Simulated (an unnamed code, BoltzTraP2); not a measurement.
## How the level of theory moves the band edges of SiC (Moissanite 3C)

Wanted: gap, extrema and masses of SiC (Moissanite 3C) under several levels of theory at one cell.

Method: DFT LDA, scalar-relativistic, plane waves, PAW, in the first sound run; inputs show where later runs differ, in the unnamed code.

### Step 1. The structure

Symmetry: F-43m, No. 216, cubic system. The conventional cell has a = 4.358 Å, b = 4.358 Å, c = 4.358 Å, α = 90.00°, β = 90.00°, γ = 90.00°. Si has 4 C at 1.89 Å nearest. Nearest to C lie 4 Si at 1.89 Å. Farther neighbours are not listed.

### Step 2. The cell as tabulated

The cell keeps its given size, so that the results do not carry the functional's error in volume. Symmetry or small forces leave the ions in place.

Contents of input.yaml:

```yaml
crystal:
  lattice:
    - [0.0, 2.179, 2.179]
    - [2.179, 0.0, 2.179]
    - [2.179, 2.179, 0.0]
  atoms:
    - { symbol: Si, position: [0.0, 0.0, 0.0] }
    - { symbol: C, position: [0.75, 0.75, 0.75] }
kpoints:
  mp_grid: { grid: [10, 10, 10] }
hamiltonian:
  xc: lda
scf:
  occupations: { method: gaussian, width: 0.02 }
output:
  forces: true
  stress: true
  eigenvalues: true
  populations: true
```

The run is started by

```sh
dft run input.yaml --threads 4 --pin off --max-ram 9216MiB --backend cpu --events-out ev --progress --plain --runs-dir out
```

Numbers of over 12 decimals in the logs are rounded to 6 here.

The program printed:

```text
Engine: dft, aarch64-unknown-linux-gnu
Pseudopotentials: kind: paw
Pseudopotential: Si, paw, valence charge 4, recommended cutoff 420 eV (normal), Si.paw
Pseudopotential: C, paw, valence charge 4, recommended cutoff 420 eV (normal), C.paw
Functional definition: SPW92
  exchange = slater_x
  correlation = pw_c
Crystal: 2 atoms, lattice volume = 20.692 Å³
Basis set: ecut = 420 eV, 411 PW (Γ)
[...]
k-point 1: bands = ["-5.8787", "8.2459", "9.1096", "9.1096", "15.7288", "16.6851", "16.6851", "16.7355"]
  k-point 2: bands = ["-5.2987", "6.1356", "8.8015", "8.8015", "15.3977", "17.0450", "17.0450", "17.9331"]
  k-point 46: bands = ["-0.7549", "2.0945", "4.4221", "4.6509", "13.8663", "17.1709", "19.1833", "20.2908"]
--- Löwdin populations: 2 sites ---
  site symbol       q [e]
     0     Si      2.9707
     1      C      4.9535
  spilling = 0.009477 (of n_electrons = 8.000000)
[key lines of the parts left out:]
SCF converged after 6 iterations
Free energy (F): -852.194827 eV
Fermi energy:    9.902578 eV
P = ⅓ Tr σ = -4.4241 GPa (-44.241 kbar)
```

It took 0.6 s on 4 threads of Arm Neoverse V1, shared host; peak memory 0.27 GiB; 1.6 s of CPU time.

Numbers from this step:

- free energy: -852.1948 eV
- pressure: -4.424 GPa
- energy per atom: -426.0974 eV
- volume per atom: 10.35 Å³
- VBM k: 0, 0, 0
- CBM k: 0, -0.5, -0.5
- gap on the ground-state mesh: 1.317 eV
- direct gap on the ground-state mesh: 4.510 eV

At this level the gap is 1.32 eV on the k-mesh of the self-consistent run, which can miss the band edges.

### Step 3. Curvature at the band edges

Central differences along 13 directions give the curvature at each extremum. Two step lengths are used, which the caption names.

input.yaml, the sections that differ from step 2:

```yaml
scf:
  occupations: { method: gaussian, width: 0.01 }
  n_extra_bands: 8
output:
  eigenvalues: true
  eigenstates:
    kpoints:
      - [0.0, -0.5, -0.5]
      - [0.0, -0.497225611, -0.497225611]
      - [0.002774389, -0.5, -0.497225611]
      - [0.002774389, -0.497225611, -0.5]
      - [0.001961789, -0.498038211, -0.496076421]
      - [-0.001961789, -0.498038211, -0.5]
      - [0.001961789, -0.496076421, -0.498038211]
      - [-0.001961789, -0.5, -0.498038211]
      [... 98 more points cut here ...]
checkpoint:
  read: start.run
  write: ck
  compress: false
  write_wavefunctions: false
  write_every: 100000
# crystal, kpoints, hamiltonian: as in step 2
```

The program printed:

```text
[...]
Crystal: 2 atoms, lattice volume = 20.692 Å³
Basis set: ecut = 420 eV, 411 PW (Γ)
Bands: 12, of which v1, the nominal top of the filled ones, is band 4 counted from 1 (3 counted from 0)
Symmetry: 24 space group operations
[...]
k-points: 47 of 1000 (time reversal used)
[...]
Fermi energy:    9.902580 eV
[...]
--- Band table (eV; the first three rows and the last of 47) ---
  k-point 0: bands = [-6.0747, 9.2440, 9.2440, 9.2440, 15.5111, 16.4432, 16.4432, 16.4432, ... 4 higher]
  k-point 1: bands = [-5.8787, 8.2459, 9.1096, 9.1096, 15.7288, 16.6851, 16.6851, 16.7355, ... 4 higher]
  k-point 2: bands = [-5.2987, 6.1356, 8.8015, 8.8015, 15.3977, 17.0450, 17.0450, 17.9332, ... 4 higher]
  k-point 46: bands = [-0.7549, 2.0945, 4.4221, 4.6509, 13.8663, 17.1709, 19.1833, 20.2908, ... 4 higher]
[key lines of the parts left out:]
SCF converged after 2 iterations
Free energy (F): -852.194827 eV
```

Elapsed: 1.1 s, on 4 threads; peak memory 0.26 GiB.

Numbers from this step:

```yaml
gap: 1.317 eV
least_direct_gap_at_the_extrema: 4.51 eV
```

Principal masses from central differences at 0.008 and 0.03 1/Å; none where several bands meet, where no mass tensor could be fitted or where the gap at the point is too small for a parabola. Band extrema:

| band | point | k1 | k2 | k3 | valleys in the zone | degeneracy | E - E_VBM (eV) | direct gap there (eV) | m1 (m_e) | m2 (m_e) | m3 (m_e) | DOS mass of one valley (m_e) | conductivity mass (m_e) | non-parabolicity (1/eV) |
| --- | --- | --- | --- | --- | --- | --- | --- | --- | --- | --- | --- | --- | --- | --- |
| conduction | X | 0 | -0.5 | -0.5 | 3 | 1 | 1.317 | 4.51 | 0.223 | 0.223 | 0.658 | 0.32 | 0.286 | - |
| valence | Γ | 0 | 0 | 0 | 1 | 3 | 0 | 6.267 | - | - | - | - | - | - |

The refined gap is 1.317 eV, within a few meV of the value on the ground-state mesh. The valence top is threefold here, which spin–orbit coupling would split.

### Step 4. Ground state, PBE with spin–orbit coupling

This step: DFT PBE, spin-orbit coupling, plane waves, PAW (unnamed code).

input.yaml, the sections that differ from step 3:

```yaml
hamiltonian:
  xc: pbe
  pseudopotentials: { kind: paw_fr }
scf:
  occupations: { method: gaussian, width: 0.01 }
output:
  forces: true
  stress: true
  eigenvalues: true
  populations: true
magnetization:
  noncollinear: true
  spin_orbit: true
# crystal, kpoints: as in step 3
# checkpoint: removed
```

The program printed:

```text
[...]
non-collinear run that drives no moment, with spin-orbit: no starting moment large enough to seed its density (crystal.atoms[].spin), no starting occupations that ask for one, no magnetisation constraint and no magnetic field, so the semilocal B_xc is pinned to zero
Crystal: 2 atoms, lattice volume = 20.692 Å³
[...]
k-point 2: bands = [... 4 lower, 9.0329, 9.0329, 9.0453, 9.0454, 15.6773, 15.6773, 17.3719, 17.3719, ... 4 higher]
  k-point 46: bands = [... 4 lower, 4.6841, 4.6866, 4.9007, 4.9163, 14.1631, 14.1652, 17.5353, 17.5369, ... 4 higher]
--- Löwdin populations: 2 sites ---
  site symbol       q [e]
     0     Si      2.9459
     1      C      4.9773
  spilling = 0.009598 (of n_electrons = 8.000000)
[key lines of the parts left out:]
SCF converged after 7 iterations
Magnetization: |M| = 0.0000 μB,  M = (+0.0000, +0.0000, +0.0000) μB
Free energy (F): -887.159614 eV
Fermi energy:    10.161628 eV
P = ⅓ Tr σ = 3.2696 GPa (32.696 kbar)
```

Elapsed: 1.6 s, on 4 threads; peak memory 0.36 GiB.

This step gave:

```
free energy                         : -887.1596 eV
pressure                            : 3.270 GPa
energy per atom                     : -443.5798 eV
gap on the ground-state mesh        : 1.355 eV
direct gap on the ground-state mesh : 4.539 eV
```

For the gap on the ground-state mesh, step 2 gave 1.32 eV; this run, with PBE spin-orbit and smearing width 0.01 eV, gives 1.35 eV.

### Step 5. Curvature at the band edges, PBE with spin–orbit coupling

input.yaml, the sections that differ from step 4:

```yaml
scf:
  occupations: { method: gaussian, width: 0.01 }
  n_extra_bands: 16
output:
  eigenvalues: true
  eigenstates:
    kpoints:
      - [0.0, -0.5, -0.5]
      - [0.0, -0.497225611, -0.497225611]
      - [0.002774389, -0.5, -0.497225611]
      - [0.002774389, -0.497225611, -0.5]
      - [0.001961789, -0.498038211, -0.496076421]
      - [-0.001961789, -0.498038211, -0.5]
      - [0.001961789, -0.496076421, -0.498038211]
      - [-0.001961789, -0.5, -0.498038211]
      [... 98 more points cut here ...]
checkpoint:
  read: start.run
  write: ck
  compress: false
  write_wavefunctions: false
  write_every: 100000
# crystal, kpoints, hamiltonian, magnetization: as in step 4
```

The program printed:

```text
[...]
k-point 0: bands = [... 4 lower, 9.4842, 9.4842, 9.4842, 9.4842, 15.6933, 15.6933, 16.7475, 16.7475, ... 12 higher]
  k-point 1: bands = [... 4 lower, 9.3408, 9.3408, 9.3511, 9.3511, 15.9605, 15.9605, 17.0032, 17.0032, ... 12 higher]
  k-point 2: bands = [... 4 lower, 9.0329, 9.0329, 9.0452, 9.0454, 15.6773, 15.6773, 17.3719, 17.3719, ... 12 higher]
  k-point 46: bands = [... 4 lower, 4.6841, 4.6866, 4.9007, 4.9163, 14.1630, 14.1652, 17.5353, 17.5369, ... 12 higher]
[key lines of the parts left out:]
SCF converged after 2 iterations
Magnetization: |M| = 0.0000 μB,  M = (+0.0000, +0.0000, +0.0000) μB
Free energy (F): -887.159617 eV
Fermi energy:    10.161616 eV
```

Wall time 3.7 s (4 threads); peak memory 0.34 GiB; 14 s of CPU time.

Numbers from this step:

* gap: 1.355 eV
* valence splittings: 0.0141 eV below the top, at the valence-band maximum
* split-off energy at Γ: 0.0141 eV
* least direct gap at the extrema: 4.539 eV

Principal masses from central differences at 0.008 and 0.03 1/Å; none where several bands meet, where no mass tensor could be fitted or where the gap at the point is too small for a parabola. Band extrema:

| band | point | k1 | k2 | k3 | valleys in the zone | degeneracy | E - E_VBM (eV) | direct gap there (eV) | m1 (m_e) | m2 (m_e) | m3 (m_e) | DOS mass of one valley (m_e) | conductivity mass (m_e) | non-parabolicity (1/eV) |
| --- | --- | --- | --- | --- | --- | --- | --- | --- | --- | --- | --- | --- | --- | --- |
| conduction | X | 0 | -0.5 | -0.5 | 3 | 2 | 1.355 | 4.539 | 0.218 | 0.218 | 0.631 | 0.311 | 0.279 | - |
| valence | Γ | 0 | 0 | 0 | 1 | 4 | 0 | 6.209 | - | - | - | - | - | - |

The gap goes from 1.32 eV at the first level to 1.35 eV.

### Step 6. Self-consistent run, BLYP

This step: DFT BLYP, scalar-relativistic, plane waves, PAW (unnamed code).

input.yaml, the sections that differ from step 5:

```yaml
hamiltonian:
  xc: blyp
scf:
  occupations: { method: gaussian, width: 0.01 }
output:
  forces: true
  stress: true
  eigenvalues: true
  populations: true
  write_density: true
  write_potential: true
  elf: true
  volumetric_format: npy
# crystal, kpoints: as in step 5
# magnetization: removed
# checkpoint: removed
```

The program printed:

```text
[...]
Crystal: 2 atoms, lattice volume = 20.692 Å³
Basis set: ecut = 420 eV, 411 PW (Γ), exchange–correlation on 48×48×48 points (8 copies of the dense FFT grid, shifted against one another)
Bands: 8, of which v1, the nominal top of the filled ones, is band 4 counted from 1 (3 counted from 0)
Symmetry: 24 space group operations
[...]
k-points: 47 of 1000 (time reversal used)
[...]
--- Stress (GPa, compression-positive) ---
        7.817443       0.000000      -0.000000
       -0.000000       7.817443       0.000000
       -0.000000       0.000000       7.817443
  P = ⅓ Tr σ = 7.8174 GPa (78.174 kbar)
--- Band table (eV; the first three rows and the last of 47) ---
[...]
--- Löwdin populations: 2 sites ---
  site symbol       q [e]
     0     Si      2.9168
     1      C      5.0056
  spilling = 0.009699 (of n_electrons = 8.000000)
[key lines of the parts left out:]
SCF converged after 6 iterations
Free energy (F): -891.522592 eV
Fermi energy:    10.720974 eV
```

Elapsed: 0.7 s, on 4 threads; peak memory 0.28 GiB; 1.9 s of CPU time.

This step gave:

- free energy: -891.5226 eV
- pressure: 7.817 GPa
- energy per atom: -445.7613 eV
- gap on the ground-state mesh: 1.701 eV
- direct gap on the ground-state mesh: 4.822 eV

Between step 2 and this run (BLYP and smearing width 0.01 eV) the value for the gap on the ground-state mesh moves from 1.32 eV to 1.70 eV.

### Step 7. Effective masses, BLYP

Against step 3, at the same geometry, the functional changes.

input.yaml, the sections that differ from step 6:

```yaml
scf:
  occupations: { method: gaussian, width: 0.01 }
  n_extra_bands: 8
output:
  eigenvalues: true
  eigenstates:
    kpoints:
      - [0.0, -0.5, -0.5]
      - [0.0, -0.497225611, -0.497225611]
      - [0.002774389, -0.5, -0.497225611]
      - [0.002774389, -0.497225611, -0.5]
      - [0.001961789, -0.498038211, -0.496076421]
      - [-0.001961789, -0.498038211, -0.5]
      - [0.001961789, -0.496076421, -0.498038211]
      - [-0.001961789, -0.5, -0.498038211]
      [... 98 more points cut here ...]
checkpoint:
  read: start.run
  write: ck
  compress: false
  write_wavefunctions: false
  write_every: 100000
# crystal, kpoints, hamiltonian: as in step 6
```

Total energies of two functionals don't compare.

The program printed:

```text
[...]
Crystal: 2 atoms, lattice volume = 20.692 Å³
Basis set: ecut = 420 eV, 411 PW (Γ), exchange–correlation on 48×48×48 points (8 copies of the dense FFT grid, shifted against one another)
Bands: 12, of which v1, the nominal top of the filled ones, is band 4 counted from 1 (3 counted from 0)
Symmetry: 24 space group operations
[...]
k-points: 47 of 1000 (time reversal used)
[...]
Fermi energy:    10.720993 eV
[...]
--- Band table (eV; the first three rows and the last of 47) ---
  k-point 0: bands = [-5.3871, 9.8704, 9.8704, 9.8704, 16.2735, 17.2678, 17.2678, 17.2678, ... 4 higher]
  k-point 1: bands = [-5.1935, 8.8916, 9.7395, 9.7395, 16.5211, 17.5063, 17.5063, 17.5405, ... 4 higher]
  k-point 2: bands = [-4.6217, 6.8141, 9.4374, 9.4374, 16.2106, 17.8713, 17.8713, 18.7603, ... 4 higher]
  k-point 46: bands = [-0.2406, 2.7916, 5.2130, 5.4585, 14.7905, 18.0526, 20.0305, 21.1824, ... 4 higher]
[key lines of the parts left out:]
SCF converged after 2 iterations
Free energy (F): -891.522592 eV
```

The job ended after 1.1 s (4 threads; peak memory 0.27 GiB; 3.4 s of CPU time).

Numbers from this step:

| Item | Value |
| --- | --- |
| gap | 1.701 eV |
| least direct gap at the extrema | 4.822 eV |

Principal masses from central differences at 0.008 and 0.03 1/Å; none where several bands meet, where no mass tensor could be fitted or where the gap at the point is too small for a parabola. Band extrema:

| band | point | k1 | k2 | k3 | valleys in the zone | degeneracy | E - E_VBM (eV) | direct gap there (eV) | m1 (m_e) | m2 (m_e) | m3 (m_e) | DOS mass of one valley (m_e) | conductivity mass (m_e) | non-parabolicity (1/eV) |
| --- | --- | --- | --- | --- | --- | --- | --- | --- | --- | --- | --- | --- | --- | --- |
| conduction | X | 0 | -0.5 | -0.5 | 3 | 1 | 1.701 | 4.822 | 0.233 | 0.233 | 0.655 | 0.329 | 0.296 | - |
| valence | Γ | 0 | 0 | 0 | 1 | 3 | 0 | 6.403 | - | - | - | - | - | - |

The gap goes from 1.32 eV at the first level to 1.70 eV.

### Step 8. Ground state, r2SCAN

The same cell under r2SCAN, with the cutoff that its files recommend.

This step: DFT r2SCAN, scalar-relativistic, plane waves, PAW (unnamed code).

input.yaml, the sections that differ from step 7:

```yaml
hamiltonian:
  xc: r2scan
scf:
  occupations: { method: gaussian, width: 0.01 }
output:
  forces: true
  stress: true
  eigenvalues: true
  populations: true
# crystal, kpoints: as in step 7
# checkpoint: removed
```

The program printed:

```text
[...]
Crystal: 2 atoms, lattice volume = 20.692 Å³
Basis set: ecut = 500 eV, 531 PW (Γ), exchange–correlation on 96×96×96 points (64 copies of the dense FFT grid, shifted against one another)
Bands: 8, of which v1, the nominal top of the filled ones, is band 4 counted from 1 (3 counted from 0)
Symmetry: 24 space group operations
[...]
k-points: 47 of 1000 (time reversal used)
[...]
--- Stress (GPa, compression-positive) ---
       -0.260051      -0.000000      -0.000000
       -0.000000      -0.260051       0.000000
       -0.000000       0.000000      -0.260051
  P = ⅓ Tr σ = -0.2601 GPa (-2.601 kbar)
--- Band table (eV; the first three rows and the last of 47) ---
[...]
--- Löwdin populations: 2 sites ---
  site symbol       q [e]
     0     Si      2.8985
     1      C      5.0198
  spilling = 0.010218 (of n_electrons = 8.000000)
[key lines of the parts left out:]
SCF converged after 7 iterations
Free energy (F): -891.333891 eV
Fermi energy:    10.218369 eV
```

Elapsed: 0.97 s, on 4 threads; peak memory 0.34 GiB; 3.2 s of CPU time.

Numbers from this step:

| Item | Value |
| --- | --- |
| free energy | -891.3339 eV |
| pressure | -0.2601 GPa |
| energy per atom | -445.6669 eV |
| gap on the ground-state mesh | 1.714 eV |
| direct gap on the ground-state mesh | 5.046 eV |

Against step 2 (now r2SCAN, cutoff 500 eV and smearing width 0.01 eV), the gap on the ground-state mesh goes from 1.32 to 1.71 eV, the pressure goes from -4.42 GPa to -0.260 GPa and the direct gap on the ground-state mesh goes from 4.51 eV to 5.05 eV.

### Step 9. Curvature at the band edges, r2SCAN

Against step 7, at the same geometry, the functional and the cutoff change.

input.yaml, the sections that differ from step 8:

```yaml
scf:
  occupations: { method: gaussian, width: 0.01 }
  n_extra_bands: 8
output:
  eigenvalues: true
  eigenstates:
    kpoints:
      - [0.0, -0.5, -0.5]
      - [0.0, -0.497225611, -0.497225611]
      - [0.002774389, -0.5, -0.497225611]
      - [0.002774389, -0.497225611, -0.5]
      - [0.001961789, -0.498038211, -0.496076421]
      - [-0.001961789, -0.498038211, -0.5]
      - [0.001961789, -0.496076421, -0.498038211]
      - [-0.001961789, -0.5, -0.498038211]
      [... 98 more points cut here ...]
checkpoint:
  read: start.run
  write: ck
  compress: false
  write_wavefunctions: false
  write_every: 100000
# crystal, kpoints, hamiltonian: as in step 8
```

The cutoff isn't typed and follows the default for these files.

The program printed:

```text
[...]
Crystal: 2 atoms, lattice volume = 20.692 Å³
Basis set: ecut = 500 eV, 531 PW (Γ), exchange–correlation on 96×96×96 points (64 copies of the dense FFT grid, shifted against one another)
Bands: 12, of which v1, the nominal top of the filled ones, is band 4 counted from 1 (3 counted from 0)
Symmetry: 24 space group operations
[...]
k-points: 47 of 1000 (time reversal used)
[...]
Fermi energy:    10.218348 eV
[...]
--- Band table (eV; the first three rows and the last of 47) ---
  k-point 0: bands = [-6.8190, 9.3613, 9.3613, 9.3613, 16.1629, 17.2117, 17.2117, 17.2117, ... 4 higher]
  k-point 1: bands = [-6.6166, 8.3116, 9.2217, 9.2217, 16.4260, 17.4694, 17.4694, 17.5464, ... 4 higher]
  k-point 2: bands = [-6.0193, 6.1021, 8.9004, 8.9004, 16.1244, 17.8464, 17.8464, 18.8847, ... 4 higher]
  k-point 46: bands = [-1.5354, 2.0023, 4.3870, 4.6646, 14.5224, 18.0610, 20.1069, 21.3832, ... 4 higher]
[key lines of the parts left out:]
SCF converged after 2 iterations
Free energy (F): -891.333891 eV
```

Elapsed: 1.6 s, on 4 threads; peak memory 0.32 GiB.

Numbers from this step:

```
gap                             : 1.714 eV
least direct gap at the extrema : 5.046 eV
```

Principal masses from central differences at 0.008 and 0.03 1/Å; none where several bands meet, where no mass tensor could be fitted or where the gap at the point is too small for a parabola. Band extrema:

| band | point | k1 | k2 | k3 | valleys in the zone | degeneracy | E - E_VBM (eV) | direct gap there (eV) | m1 (m_e) | m2 (m_e) | m3 (m_e) | DOS mass of one valley (m_e) | conductivity mass (m_e) | non-parabolicity (1/eV) |
| --- | --- | --- | --- | --- | --- | --- | --- | --- | --- | --- | --- | --- | --- | --- |
| conduction | X | 0 | -0.5 | -0.5 | 3 | 1 | 1.714 | 5.046 | 0.226 | 0.226 | 0.641 | 0.32 | 0.288 | - |
| valence | Γ | 0 | 0 | 0 | 1 | 3 | 0 | 6.802 | - | - | - | - | - | - |

The gap goes from 1.32 eV at the first level to 1.71 eV.

(Continued in part 2 of 2.)

[Launcher and loader lines and one remark on files are left out of these logs.]

[Logs are printed without paths, hosts, clocks, repeated set-up lines and the standing remarks that a program may print on its own settings, such as how far it seeks lower states.]

[Hosts, paths, dates, database ids (printed as entryN), source tags and the programs' standing remarks are cut or masked in the printed files.]
